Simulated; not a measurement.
# ZnSe (F-43m): Zn_i (4-fold void), q = 0, part 2 of 2

How does the lattice of ZnSe (F-43m) respond to Zn_i (4-fold void) at charge 0, and which states lie at the filling edge? The model is a cell of 54 host atoms with 1 Zn put in.

Plane-wave PAW DFT, r2SCAN and PBEsol; relaxation and single points of a defect supercell.

So far: The structure; Geometry, r2SCAN.

**3. Levels and charges at this geometry**

Level of this step: plane-wave PAW DFT, r2SCAN; single point of a neutral defect supercell on the structure relaxed with r2SCAN; PAW set soft_1.

The relaxed structure is kept and the sampling changed to a 2×2×2 shifted mesh. This run also reports how far each state near the gap is spread, and the spin density at the nuclei.

The sampling is now a 2×2×2 shifted mesh.

q0_M2.point/input.yaml

```yaml
crystal:
  checkpoint: "../q0_M2.relax.run"
  host: checkpoint
basis:
  ecutwfc: 500
  xc_grid: 2
hamiltonian:
  xc: r2scan
  pseudopotentials: { kind: paw, paw: { folder: soft_1 } }
kpoints:
  mp_grid: { grid: [2, 2, 2], shift: [0.5, 0.5, 0.5] }
magnetization:
  spin_polarized: true
  initial_magnetization: 2
  spin_locking: { lock_magnetization: hard }
scf:
  occupations: { method: fermi_dirac, width: 0.01 }
  max_iter: 60
output:
  forces: true
  eigenvalues: true
  charged_corrections:
    epsilon: 7.48
    static_epsilon: 10.54
    defect_position: [0.166667, 0.833333, 0.833333]
  eigenstates: { localisation: true }
  populations: true
  efg: {}
  band_densities: [{ bands: [v1, v1] }, { bands: [c1, c1] }]
  write_density: true
  write_potential: true
  volumetric_format: npy
  elf: true
checkpoint:
  read: "../q0_M2.relax.run"
  write: "../q0_M2.point.run"
  compress: false
  write_wavefunctions: false
  write_every: 100000
```

Run with:

```console
> dft run input.yaml --threads 5 --pin off --max-ram 37683MiB --backend cuda --events-out ev --progress --plain --runs-dir out
```

Numbers of over 12 decimals in the logs are rounded to 6 here.

Log:

```text
[...]
crystal.checkpoint: the structure is that of <dir>, a `relax` run, at its step 7: its result, under r2scan at a charge of 0 e; 55 atoms read, 0 with a starting moment; crystal.structure_sha256 for this input is
[...]
concurrent solve slots: 4 of 5 are kept, ahead of what memory takes: no pass of the eigensolver takes more rounds on 4
[...]
GPU FFT provider: cuFFT
GPU libraries: cuBLAS 13.8.2, cuFFT 12.4.0, cuSOLVER 12.3.4
Crystal: 55 atoms, lattice volume = 1227.092 Å³
Basis set: ecut = 500 eV, 30923 PW (Γ), exchange–correlation on 180×180×180 points (8 copies of the dense FFT grid, shifted against one another)
Bands: 462, of which v1, the nominal top of the filled ones, is band 384 counted from 1 (383 counted from 0)
Symmetry: 1 space group operations
[...]
k-points: 4 of 8 (time reversal used)
[...]
Stability of the state it starts from, as read at its close in the collinear treatment: not read, because the mixer in use, unlike msr1, does not test its closes by its own steps (another_mixer); its run was given moments
Starting moments: Σ|m| = 2 μB on 55 of 55 sites; this step starts from the density that it was given
[...]
GPU buffer pool allocated for 729000 grid points (all kernels)
[...]
SCF iter   1: F=—  HF=-241070.107051 eV  |F-HF|=—  |Δ(HF+E_count)|=         —  Δρ=1.17e-3 (↑1.17e-3 ↓1.09e-3)  dr2=9.98e-2  dr2_τ=4.10e-4  dr2_m=1.73e-3  M=2.000 μB ∫|m|=2.099 μB  β_m=1.20  ethr=1.22e-5  ⟨swp⟩=6.2  Hψ=20534  notcnv=0
[...]
spin=Collinear: Kerker preconditioning applied to the charge; magnetization (m = ρ↑ − ρ↓) channel mixes plain (no charge-response kernel on spin).
SCF iter   2: F=—  HF=-241070.109184 eV  |F-HF|=—  |Δ(HF+E_count)|=   2.13e-3  Δρ=8.43e-4 (↑8.43e-4 ↓8.36e-4)  dr2=6.98e-2  dr2_τ=4.98e-5  dr2_m=1.34e-4  M=2.000 μB ∫|m|=2.085 μB  β_m=1.20  ethr=1.22e-5  ⟨swp⟩=3.4  Hψ=6584  notcnv=0  κ⁻¹=1.0e0(r=1)
[...]
SCF iter  19: F=-241070.096619 eV  HF=-241070.096619 eV  |F-HF|=2.82e-8  |Δ(HF+E_count)|=   5.90e-8  Δρ=8.07e-7 (↑7.41e-7 ↓8.07e-7)  dr2=2.75e-8  dr2_τ=8.93e-11  dr2_m=5.87e-10  M=2.000 μB ∫|m|=2.083 μB  ethr=9.36e-12  ⟨swp⟩=10.5  Hψ=25083  notcnv=0
SCF 1 converged in 19 iterations: F = -241070.096619 eV  dr2 = 2.75e-8
[...]
this state was not tested for a lower state beside it, because the mixer in use, unlike msr1, does not test its closes by its own steps (another_mixer; see scf.mixing.algorithm and scf.lower_state_search)
SCF converged after 19 iterations
Magnetization: 2.0000 μB (385.0000 up, 383.0000 down)
Absolute magnetization: 2.0972 μB (∫|ρ↑−ρ↓|, with the PAW one-centre terms)
[...]
Per-site moments (μB) at R_I (Å): [(0.014847, 0.995046), (0.010163, 0.995046), (0.00897217, 1.006840), [... 52 left out ...]
Free energy (F): -241070.096619 eV
[...]
Internal energy: -241070.089959 eV  (E = F + TS)
E sigma→0 (E₀):  -241070.093289 eV
Entropy (-TS):   -0.006660 eV (-0.121 meV/atom)
Fermi energy:    9.104976 (↑ 9.622050, ↓ 7.471213) eV
[...]
--- Forces (eV/Å), atoms counted from 1 ---
  atom   1  Zn    -0.03431233    -0.04617251    -0.04511476
  atom   2  Se     0.05229845     0.05469586     0.05491489
  [... 2 atoms left out ...]
  atom   5  Zn    -0.04314041     0.05636949    -0.04394346
  atom   6  Se     0.19537977    -0.10218539     0.19391399
  [... 7 atoms left out ...]
  atom  14  Se     0.19516901     0.19436610    -0.10257681
  [... 3 atoms left out ...]
  atom  18  Se    -0.12080852    -0.12182354    -0.12149108
  [... 4 atoms left out ...]
  atom  23  Zn    -0.04467417    -0.04572961    -0.03318732
  [... 7 atoms left out ...]
  atom  31  Zn    -0.04473051    -0.03493380    -0.04534264
  [... 3 atoms left out ...]
  atom  35  Zn     0.05655259    -0.04465127    -0.04384732
  atom  36  Se    -0.10247114     0.19441408     0.19430397
  [... 18 atoms left out ...]
  atom  55  Zn    -0.04418103    -0.04372450    -0.04402987
  max |Σ_I F_I| component: 2.74e-4 eV/Å
--- PAW observables at the nuclei: V_zz in 10²¹ V/m², potentials from the cell's mean, atoms counted from 1 ---
  atom   1  Zn V_zz =    -2.825465   η = 0.4947   by run symmetry: allowed
            electrostatic potential = -3942.767984 V   contact ρ = 169882.623500 e/Å³   contact ρ_s (e/Å³): all electrons +2.180830, valence +2.205462
  [... 6 lines on atoms farther from the defect left out ...]
  atom   5  Zn V_zz =    -2.748999   η = 0.4821   by run symmetry: allowed
[...]
atom   6  Se V_zz =    +7.181587   η = 0.0619   by run symmetry: allowed
[...]
atom  14  Se V_zz =    +7.175899   η = 0.0612   by run symmetry: allowed
[...]
atom  18  Se V_zz =    +6.861094   η = 0.0020   by run symmetry: allowed
[...]
atom  23  Zn V_zz =    -2.820247   η = 0.4936   by run symmetry: allowed
[...]
atom  31  Zn V_zz =    -2.829306   η = 0.4941   by run symmetry: allowed
[...]
atom  35  Zn V_zz =    -2.748527   η = 0.4830   by run symmetry: allowed
[...]
atom  36  Se V_zz =    +7.172948   η = 0.0611   by run symmetry: allowed
[...]
atom  55  Zn V_zz =    +0.077147   η = 0.1314   by run symmetry: allowed
[...]
--- Band table (eV; the first three rows and the last of 8) ---
[...]
[... further k-points left out ...]
--- Löwdin populations: 55 sites ---
  site symbol       q [e]    m [muB]
     0     Zn     10.7496     0.0334
     1     Se     17.1069     0.0121
  [... 2 atoms left out ...]
     4     Zn     10.7474     0.0324
     5     Se     17.1003     0.0432
  [... 7 atoms left out ...]
    13     Se     17.1004     0.0431
  [... 3 atoms left out ...]
    17     Se     17.1061     0.0437
  [... 4 atoms left out ...]
    22     Zn     10.7495     0.0334
  [... 7 atoms left out ...]
    30     Zn     10.7494     0.0334
  [... 3 atoms left out ...]
    34     Zn     10.7473     0.0323
    35     Se     17.1004     0.0431
  [... 18 atoms left out ...]
    54     Zn     11.0876     0.4117
  spilling = 0.006939 (of n_electrons = 768.000000)
--- Band densities, each state counted as filled ---
  window                                       electrons  max residual (eV)  cut levels
  bands: [v1, v1]                    1.000000 + 1.000000             2.1e-4           0
  bands: [c1, c1]                    1.000000 + 1.000000             4.7e-4           0
```

It took 37 s on 1 × NVIDIA H100 80GB HBM3 with 5 threads of AMD EPYC 7R13 (Zen 3), shared host; peak memory 3.8 GiB; 2.4 min of CPU time.

Under r2SCAN at a 2×2×2 shifted mesh the largest force component on this structure is 0.20 eV/Å, so it isn't at rest in these settings.

States next to the filling edge at the first k-point, on the run's own zero (eigenstates.tsv). The participation number counts the atoms that a state is spread over, of 55; bands count from 0.

```
spin  band  energy (eV)  occupation  participation  largest share on  share
down   377        5.726        1.00           44.9              Se46   0.04
down   378        5.730        1.00           36.9               Se4   0.04
down   379        5.927        1.00           42.7              Se38   0.03
down   380        5.927        1.00           42.7              Se26   0.03
down   381        6.345        1.00           40.8              Se40   0.04
down   382        6.345        1.00           40.8              Se28   0.04
down   383        8.591        0.00           14.4              Zn55   0.18
down   384        8.963        0.00           42.8              Zn55   0.08
down   385        9.577        0.00           48.0              Zn17   0.04
down   386        9.717        0.00           46.5              Zn17   0.04
down   387        9.919        0.00           39.0               Zn1   0.05
  up   380        5.911        1.00           42.7              Se26   0.03
  up   381        6.331        1.00           40.6              Se40   0.04
  up   382        6.331        1.00           40.6              Se28   0.04
  up   383        8.201        1.00           10.1              Zn55   0.24
  up   384        8.859        1.00           49.3               Zn5   0.03
  up   385        9.498        1.00           47.9              Zn17   0.05
  up   386        9.630        0.30           48.7              Zn17   0.04
  up   387        9.823        0.00           33.0               Zn1   0.06
  up   388        9.823        0.00           33.1              Zn31   0.07
  up   389        9.889        0.00           42.6              Zn45   0.05
  up   390        9.958        0.00           41.7              Zn27   0.05
```

Löwdin populations of the atoms near the centre, and their excess over far atoms of the same element, which can also hold differences between inequivalent host sites (the log counts sites from 0):

```
atom  distance from the centre (Å)  electrons  excess
Zn55                          0.02     11.088   0.362
Se18                          2.51     17.106   0.000
Se36                          2.52     17.100  -0.005
 Se6                          2.52     17.100  -0.005
Se14                          2.52     17.100  -0.005
Zn23                          2.92     10.750   0.024
Zn31                          2.92     10.749   0.024
 Zn1                          2.92     10.750   0.024
```

The largest moments in the atoms' spheres: Zn55 0.19, Se18 0.04, Se6 0.04, Se14 0.04, Se36 0.04, Zn17 0.04 μB.

Contact couplings A = (2/3) μ0 ge μB gN μN ρs / (2S h), for each element's most abundant magnetic isotope:

| atom | isotope | distance from the centre (Å) | contact spin density (e/Å³) | A (MHz) |
| --- | --- | --- | --- | --- |
| Zn55 | 67Zn | 0.02 | 27.2 | 564.8 |
| Se18 | 77Se | 2.51 | 5.65 | 358.4 |
| Se6 | 77Se | 2.52 | 4.90 | 310.6 |
| Se14 | 77Se | 2.52 | 4.89 | 310.4 |
| Se36 | 77Se | 2.52 | 4.89 | 310.4 |
| Se16 | 77Se | 6.17 | 2.34 | 148.6 |
| Se54 | 77Se | 6.17 | 2.34 | 148.6 |
| Se12 | 77Se | 6.17 | 2.34 | 148.5 |
| Se22 | 77Se | 4.71 | 2.19 | 139.2 |
| Se26 | 77Se | 4.71 | 2.19 | 139.2 |

Spin density in the ac plane at fractional y = 0.833, through the centre, with atoms of Zn within 0.45 Å of it.

Ten even steps from '0' (-2.21 × 1e-2 e/Å³) to '9' (4.06 × 1e-2 e/Å³), each cell a mean:
```
3334433333333333333333333333333333
4578876543333333333333333333333333
4699668964333333333333333333333333
3479401796333333333333333333333333
3347831497433333333333333333333333
4444689997434543333333333333333333
4554346775334553333333333333333333
3344433444334443333333333333333333
3333333333333343333433333333333344
3333333333333333333333333333333334
3333333333333333333333333333333333
3333333333333333333333333333333333
3333333333333333333333333333333333
3333333333333333333333333333333333
3333333333333333333333333333333333
3333333333333333333333333333333333
3333333333333333333333333333333333
3333333333333333333333333333333343
3333333333333333333333333333333333
3333333333333333333333333333333333
3333333333333333333333333333333333
4444333333333333333333333333333333
4555433333333333333333333333333333
3343333333333333333333333333333333
```
Columns run along a (12.0 Å), rows up along c (12.0 Å). Atoms in or near the plane, at fractional coordinates: Zn at (0.17, 0.83).

Valence density in the ac plane at fractional y = 0.833, through the centre, with atoms of Zn within 0.45 Å of it. It is the smooth field of the valence electrons, not physical close to the nuclei.

Ten steps, logarithmic in the rise over the least value, from '0' (0 e/Å³) to '9' (26 e/Å³), each cell a mean:
```
0111110000000111100000001111000000
0011211000000000000000000000000000
0012554100000000000000000000000000
0012699520000000000000000000000000
1111378631111100000001111100000001
2221123321122211000001222210000001
2332111111112322100000123321000001
1222110000011222100000012221100000
0111100000000111100000001111000000
0000000000000000000000000000000000
0000000000000000000000000000000000
0000000000000000000000000000000000
1110000000111100000001111000000001
2221000000122221000001222210000001
2332100000122322100000123321000001
1222210000012222100000012221100000
0111110000000111100000001111000000
0000000000000000000000000000000000
0000000000000000000000000000000000
0000000000000000000000000000000000
1110000000111100000001111100000001
2221000000122221000001222210000001
2232100000122322100000123321000001
1222110000012222100000112221000000
```
Columns run along a (12.0 Å), rows up along c (12.0 Å). Atoms in or near the plane, at fractional coordinates: Zn at (0.17, 0.83).

Electrostatic potential energy in the ac plane at fractional y = 0.833, through the centre, with atoms of Zn within 0.45 Å of it. With pseudopotentials it is smooth inside the atoms' cores, unlike the true potential.

Ten even steps from '0' (-9 eV) to '9' (12 eV), each cell a mean:
```
9876788999999877899999998778999999
9875357899999999999999999999999999
9850000478999999999999999999999999
8861000038899999999999999999999999
7775000006777889999998767899999988
3246631016753358999998522479999987
4003687777762015899998620037999997
7423688888886324789999874236899999
9877789999998877899999998778999999
9999999999999999999999999999999999
9999999999999999999999999999999999
9999999999999999999999999999999999
7789999999877899999998777899999998
3136899999742258999998522479999987
4002689999851015899998620047999997
7522589999985224799999873236899999
9877789999998777899999998778999999
9999999999999999999999999999999999
9999999999999999999999999999999999
9999999999999999999999999999999999
6789999999877789999998767899999987
3236899999742258999998522479999986
4103789999851015899998620047999998
7534689999986324799999863247899999
```
Columns run along a (12.0 Å; values clipped at the 3rd and 97th percentile), rows up along c (12.0 Å). Atoms in or near the plane, at fractional coordinates: Zn at (0.17, 0.83).

**4. Single point on the relaxed structure, PBEsol**

PBEsol on the same structure is run to see how far the result rests on the functional, though not on the errors that semilocal functionals share.

q0_M2.pbesol/input.yaml

```yaml
crystal:
  checkpoint: "../q0_M2.relax.run"
  host: checkpoint
basis:
  ecutwfc: 420
  xc_grid: 2
hamiltonian:
  xc: pbesol
  pseudopotentials: { kind: paw, paw: { folder: soft_1 }, xc_functional: pbe }
kpoints:
  mp_grid: { grid: [2, 2, 2], shift: [0.5, 0.5, 0.5] }
magnetization:
  spin_polarized: true
  initial_magnetization: 2
  spin_locking: { lock_magnetization: hard }
scf:
  occupations: { method: fermi_dirac, width: 0.01 }
  max_iter: 60
output:
  forces: true
  eigenvalues: true
  charged_corrections:
    epsilon: 7.48
    static_epsilon: 10.54
    defect_position: [0.166667, 0.833333, 0.833333]
checkpoint:
  write: "../q0_M2.pbesol.run"
  compress: false
  write_wavefunctions: false
  write_every: 100000
```

Log:

```text
[...]
GPU FFT provider: cuFFT
GPU libraries: cuBLAS 13.8.2, cuFFT 12.4.0, cuSOLVER 12.3.4
Crystal: 55 atoms, lattice volume = 1227.092 Å³
Basis set: ecut = 420 eV, 23973 PW (Γ), exchange–correlation on 162×162×162 points (8 copies of the dense FFT grid, shifted against one another)
Bands: 462, of which v1, the nominal top of the filled ones, is band 384 counted from 1 (383 counted from 0)
Symmetry: 1 space group operations
[...]
k-points: 4 of 8 (time reversal used)
[...]
Starting moments: Σ|m| = 2 μB on 1 of 55 sites
[...]
GPU buffer pool allocated for 531441 grid points (all kernels)
[...]
SCF iter   1: F=—  HF=-238361.035694 eV  |F-HF|=—  |Δ(HF+E_count)|=         —  Δρ=4.26e-2 (↑3.58e-2 ↓4.26e-2)  dr2=3.09e1  dr2_m=7.31e0  M=2.000 μB ∫|m|=2.019 μB  β_m=0.30  ethr=3.10e-3  ⟨swp⟩=6.4  Hψ=14713  notcnv=0  defer=68
[...]
Fermi energy:    8.707047 (↑ 9.239696, ↓ 7.354582) eV
[...]
--- Forces (eV/Å), atoms counted from 1 ---
  atom   1  Zn    -0.07398320    -0.04800598    -0.04696597
  atom   2  Se     0.05736040     0.05986849     0.06003589
  [... 2 atoms left out ...]
  atom   5  Zn    -0.04339216     0.08935862    -0.04418840
  atom   6  Se     0.16388735    -0.07894715     0.16250622
  [... 7 atoms left out ...]
  atom  14  Se     0.16379348     0.16306726    -0.07940489
  [... 3 atoms left out ...]
  atom  18  Se    -0.08989918    -0.09082090    -0.09052415
  [... 4 atoms left out ...]
  atom  23  Zn    -0.04653954    -0.04755708    -0.07289109
  [... 7 atoms left out ...]
  atom  31  Zn    -0.04658031    -0.07468268    -0.04716052
  [... 3 atoms left out ...]
  atom  35  Zn     0.08953116    -0.04488171    -0.04406414
  atom  36  Se    -0.07928730     0.16308497     0.16297706
  [... 18 atoms left out ...]
  atom  55  Zn    -0.04078255    -0.04029224    -0.04058708
  max |Σ_I F_I| component: 7.20e-7 eV/Å
--- Band table (eV; the first three rows and the last of 8) ---
[...]
[... further k-points left out ...]
[key lines of the parts left out:]
SCF converged after 18 iterations
Magnetization: 2.0000 μB (385.0000 up, 383.0000 down)
Free energy (F): -238351.652456 eV
```

The job ended after 6.2 s (1 × NVIDIA H100 80GB HBM3 with 5 threads; peak memory 1.6 GiB; 17 s of CPU time).

Under PBEsol at a 2×2×2 shifted mesh the largest force component on this structure is 0.16 eV/Å, so it isn't at rest in these settings.

The largest moments in the atoms' spheres: Zn55 0.17, Se18 0.05, Se6 0.04, Se14 0.04, Se36 0.04, Zn17 0.04 μB.

From the caveats of place-levels on the r2SCAN run of this state at a 2×2×2 shifted mesh, each cut to its opening words:

- charge 0 (2 μB): its moments are held at its close (magnetization.spin_locking), by a field of 0.516 eV a Bohr magneton, and its energy and levels are of the state that this [...]
- charge 0 (2 μB): flagged: stability check not made

**5. Results**

| Item | Value |
| --- | --- |
| charge | 0 |
| total moment | 2.00 μB, locked in the input |
| energy over the lowest state of this charge, uncorrected | 0.73 eV |
| energy gained in the first finished relaxation of this state as set up | 1.01 eV, from the start as set up |
| largest displacement from the places given at the start (r2SCAN) | 0.13 Å |
| neighbours of Zn55 (r2SCAN) | Se 2.51, Se 2.51, Se 2.51, Se 2.52, Zn 2.91, Zn 2.91, Zn 2.91, Zn 2.95, Zn 2.95, Zn 2.96 Å |
| states at the filling edge | filled in part |

What this shows: At charge 0 the cell relaxes by 1.01 eV from its start (a figure that depends in part on that start) in its first finished relaxation; after the last one (r2SCAN) atoms stand up to 0.13 Å from the places given at the start. place-levels (r2SCAN) holds charge 0 at 0 μB (lowest) and 2 μB (0.73 eV over the lowest), and puts (+1/0) at 2.01 eV (with band filling) (no change of the lowest state) and (0/−1) at 1.86 eV (with band filling) (no change of the lowest state) above the valence top, with a gap of 1.86 eV. Another run of this charge, with another spin or start, lies 0.73 eV lower under r2SCAN at a 2×2×2 shifted mesh, so this is not the ground state. The energy fell by 1.007 eV from the randomly displaced start; against the sites as typed, Zn11 ends farthest off, by 0.13 Å, once the mean shift is taken out. Under r2SCAN at a 2×2×2 shifted mesh the largest force component on this structure is 0.20 eV/Å, so it isn't at rest in these settings. Under r2SCAN at a 2×2×2 shifted mesh, some levels at the filling edge are filled in part, under a smearing of 0.01 eV. Under r2SCAN the spin or a carrier reads as spread out; as far as it is, those hyperfine couplings shrink as the cell grows and aren't those of a centre alone. Limits: r2SCAN makes the gap too small and tends to spread out bound carriers; force components of up to 0.20 eV/Å remain in a run at the final settings.

[Logs are printed without paths, hosts, clocks, repeated set-up lines and the standing remarks that a program may print on its own settings, such as how far it seeks lower states.]

[Hosts, paths, dates, database ids (printed as entryN), source tags and the programs' standing remarks are cut or masked in the printed files.]

[A defect's name tells the site on which it was built; relaxed atoms can leave that site.]

[For some hosts the program warned that the k-mesh of the response run may be too coarse for force constants and the static dielectric constant; such warnings are not shown here.]
